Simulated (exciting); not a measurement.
# Electron–core-hole interaction in the N K spectrum of Ba2NCl

How far do the exchange and direct terms reshape the N K edge of Ba2NCl?

Main program and level: exciting sodium; X-ray absorption, core-level Bethe-Salpeter equation, exchange and statically screened direct term, Tamm-Dancoff, all-electron LAPW+lo LDA.

### Step 1. Starting point

The structure is trigonal, space group R-3m (No. 166). Conventional cell: a = 4.132 Å, b = 4.132 Å, c = 22.944 Å, α = 90.00°, β = 90.00°, γ = 120.00°. Nearest to Ba lie 3 N at 2.81 Å and 3 Cl at 3.34 Å. Cl has 6 Ba at 3.34 Å nearest. Nearest to N lie 6 Ba at 2.81 Å. Farther neighbours and most contacts between anions are not listed.

As a file:

```xyz
4
Lattice="2.0661 1.1929 7.6479 -2.0661 1.1929 7.6479 0.0000 -2.3858 7.6479" Properties=species:S:1:pos:R:3 pbc="T T T"
Ba    0.0000    0.0000   17.6333
Ba    0.0000    0.0000    5.3105
Cl    0.0000    0.0000    0.0000
N     0.0000    0.0000   11.4719
```

Differences between curves are given as r.m.s. difference over r.m.s. height.

### Step 2. Ground state

The species files are the program's own, with muffin-tin radii set in the input.

Contents of input.xml:

```
<input>
  <title>Ba2NCl</title>
  <structure speciespath="." autormt="false" epslat="1.0e-5">
    <crystal>
      <basevect>3.9044228594 2.2542195888 14.4525148117</basevect>
      <basevect>-3.9044228594 2.2542195888 14.4525148117</basevect>
      <basevect>0.0000000000 -4.5084391779 14.4525148117</basevect>
    </crystal>
    <species speciesfile="Ba.xml" rmt="2.464">
      <atom coord="0.7685441800 0.7685441800 0.7685441800"/>
      <atom coord="0.2314558200 0.2314558200 0.2314558200"/>
    </species>
    <species speciesfile="Cl.xml" rmt="2.300">
      <atom coord="0.0000000000 0.0000000000 0.0000000000"/>
    </species>
    <species speciesfile="N.xml" rmt="2.300">
      <atom coord="0.5000000000 0.5000000000 0.5000000000"/>
    </species>
  </structure>
  <groundstate do="fromscratch" xctype="LDA_PW" ngridk="3 3 3" rgkmax="7" gmaxvr="14" nempty="8" swidth="0.001" maxscl="100" epsengy="1e-5"/>
</input>
```

The run is started by

```
> OMP_NUM_THREADS=1 mpirun -n 4 exciting
```

The program printed:

```text
EXCITING SODIUM started
********************************************************************************
* Ground-state run starting from atomic densities                              *
********************************************************************************
+ Starting initialization                                                      +
 Lattice vectors (cartesian) :
      3.9044228594      2.2542195888     14.4525148117
     -3.9044228594      2.2542195888     14.4525148117
      0.0000000000     -4.5084391779     14.4525148117
 Reciprocal lattice vectors (cartesian) :
      0.8046240806      0.4645499295      0.1449156171
     -0.8046240806      0.4645499295      0.1449156171
     -0.0000000000     -0.9290998591      0.1449156171
 Unit cell volume                           :     763.2164805258
 Brillouin zone volume                      :       0.3250063642
 Species :    1 (Ba)
     parameters loaded from                 :    Ba.xml
     name                                   :    barium
     nuclear charge                         :     -56.00000000
     electronic charge                      :      56.00000000
     atomic mass                            :  250331.80700000
     muffin-tin radius                      :       2.46400000
     # of radial points in muffin-tin       :     600
     atomic positions (lattice) :
       1 :   0.76854418  0.76854418  0.76854418
       2 :   0.23145582  0.23145582  0.23145582
 Species :    2 (Cl)
     parameters loaded from                 :    Cl.xml
     name                                   :    chlorine
     nuclear charge                         :     -17.00000000
     electronic charge                      :      17.00000000
     atomic mass                            :   64626.31859000
     muffin-tin radius                      :       2.30000000
     # of radial points in muffin-tin       :     300
     atomic positions (lattice) :
       1 :   0.00000000  0.00000000  0.00000000
 Species :    3 (N)
     parameters loaded from                 :    N.xml
     name                                   :    nitrogen
     nuclear charge                         :      -7.00000000
     electronic charge                      :       7.00000000
     atomic mass                            :   25532.72506000
     muffin-tin radius                      :       2.30000000
     # of radial points in muffin-tin       :     250
     atomic positions (lattice) :
       1 :   0.50000000  0.50000000  0.50000000
 Total number of atoms per unit cell        :       4
 Spin treatment                             :    spin-unpolarised
 Number of Bravais lattice symmetries       :      12
 Number of crystal symmetries               :      12
 k-point grid                               :       3    3    3
 Total number of k-points                   :       6
 k-point set is reduced with crystal symmetries
 R^MT_min * |G+k|_max (rgkmax)              :       7.00000000
 Species with R^MT_min                      :       2 (Cl)
 Maximum |G+k| for APW functions            :       3.04347826
 Maximum |G| for potential and density      :      14.00000000
 G-vector grid sizes                        :      72    72    72
 Total number of G-vectors                  :   35435
 Maximum angular momentum used for
     APW functions                          :       8
     computing H and O matrix elements      :       8
     potential and density                  :       8
     inner part of muffin-tin               :       2
 Total nuclear charge                       :    -136.00000000
 Total electronic charge                    :     136.00000000
 Total core charge                          :      84.00000000
 Total valence charge                       :      52.00000000
 Number of empty states                     :       8
 Total number of valence states             :      35
 Maximum Hamiltonian size                   :     408
 Maximum number of plane-waves              :     370
 Total number of local-orbitals             :      38
 Exchange-correlation type                  :       3
     Perdew-Wang, Phys. Rev. B 45, 13244 (1992)
 Smearing scheme                            :    Gaussian
 Smearing width                             :       0.00100000
 Using multisecant Broyden potential mixing
+ Ending initialization                                                        +
********************************************************************************
* Groundstate module started                                                   *
********************************************************************************
 Output level for this task is set to normal
+ Self-consistent loop started                                                 +
 Density and potential initialised from atomic data
+ SCF iteration number :    1                                                  +
 Total energy                               :    -16779.74124243
 _______________________________________________________________
 Fermi energy                               :         0.15721462
 Kinetic energy                             :     17875.17582349
 Coulomb energy                             :    -34237.00451559
 Exchange energy                            :      -405.24935485
 Correlation energy                         :       -12.66319547
 DOS at Fermi energy (states/Ha/cell)       :         0.00000000
 Electron charges :
     core                                   :        84.00000000
     core leakage                           :         0.00012470
     valence                                :        52.00000000
     interstitial                           :         5.92996896
     charge in muffin-tin spheres :
                  atom     1    Ba          :        52.78741896
                  atom     2    Ba          :        52.78741896
                  atom     3    Cl          :        15.88457363
                  atom     4     N          :         8.61061949
     total charge in muffin-tins            :       130.07003104
     total charge                           :       136.00000000
 Estimated fundamental gap                  :         0.13525177
        valence-band maximum at    1      0.0000  0.0000  0.0000
     conduction-band minimum at    6      0.6667  0.3333  0.3333
[... further iterations ...]
| Convergence targets achieved. Performing final SCF iteration                 +
 Total energy                               :    -16781.07109243
 _______________________________________________________________
 Fermi energy                               :         0.21521992
 Kinetic energy                             :     17874.55307723
 Coulomb energy                             :    -34238.14088981
 Exchange energy                            :      -404.84343926
 Correlation energy                         :       -12.63984059
 DOS at Fermi energy (states/Ha/cell)       :         0.00000000
 Electron charges :
     core                                   :        84.00000000
     core leakage                           :         0.00012343
     valence                                :        52.00000000
     interstitial                           :         6.77074765
     charge in muffin-tin spheres :
                  atom     1    Ba          :        52.96101555
                  atom     2    Ba          :        52.96101555
                  atom     3    Cl          :        15.90189513
                  atom     4     N          :         7.40532611
     total charge in muffin-tins            :       129.22925235
     total charge                           :       136.00000000
 Estimated fundamental gap                  :         0.05189879
        valence-band maximum at    4      0.6667  0.3333  0.0000
     conduction-band minimum at    6      0.6667  0.3333  0.3333
+ Self-consistent loop stopped                                                 +
 STATE.OUT is written
********************************************************************************
* Groundstate module stopped                                                   *
********************************************************************************
 Total time spent (seconds)                 :        59.69
- CAUTION! Warnings have been written in file WARNING.OUT !                    -
| EXCITING SODIUM stopped                                                      =
```

It took 62 s on 4 MPI ranks of Intel Xeon at 2.70GHz, shared host.

The warnings file holds hints only, no warning.

The mesh shows a gap of 1.41 eV. Core levels (Dirac, from the valence top):

```csv
atom,level,energy (eV)
N,1s1/2,-371.1
```

### Step 3. A richer basis for the empty states

Each species file gets more local orbitals, built from u and its energy derivative at 0.15 Ha and u at 0.9 Ha.

input.xml is that of step 2.

Contents of SPECIES.xml, added lines:

```
<lo l="L">  <!-- L = 0, 1, 2, and 3 from Cs on -->
  <wf matchingOrder="0" trialEnergy="0.1500" searchE="false"/>
  <wf matchingOrder="1" trialEnergy="0.1500" searchE="false"/>
  <wf matchingOrder="0" trialEnergy="0.9000" searchE="false"/>
</lo>
```

The run is started by

```
> OMP_NUM_THREADS=1 mpirun -n 4 exciting
```

The program printed:

```text
EXCITING SODIUM started
********************************************************************************
* Ground-state run starting from atomic densities                              *
********************************************************************************
+ Starting initialization                                                      +
[... lattice and species ...]
 Spin treatment                             :    spin-unpolarised
 Number of Bravais lattice symmetries       :      12
[...]
+ Self-consistent loop stopped                                                 +
 STATE.OUT is written
********************************************************************************
* Groundstate module stopped                                                   *
********************************************************************************
 Total time spent (seconds)                 :        49.93
- CAUTION! Warnings have been written in file WARNING.OUT !                    -
| EXCITING SODIUM stopped                                                      =
[key lines of the parts left out:]
Total energy                               :    -16781.07332586
Fermi energy                               :         0.21565498
```

It took 51 s on 4 MPI ranks.

Against the first ground state the total energy moves by -15 meV an atom and the gap by 0.00 eV.

[end of part 1 of 2]

[Banner, clock and machine lines of the logs are left out without a mark of their own.]

[Logs are printed without paths, hosts, clocks, repeated set-up lines and the standing remarks that a program may print on its own settings, such as how far it seeks lower states.]

[Hosts, paths, dates, database ids (printed as entryN), source tags and the programs' standing remarks are cut or masked in the printed files.]
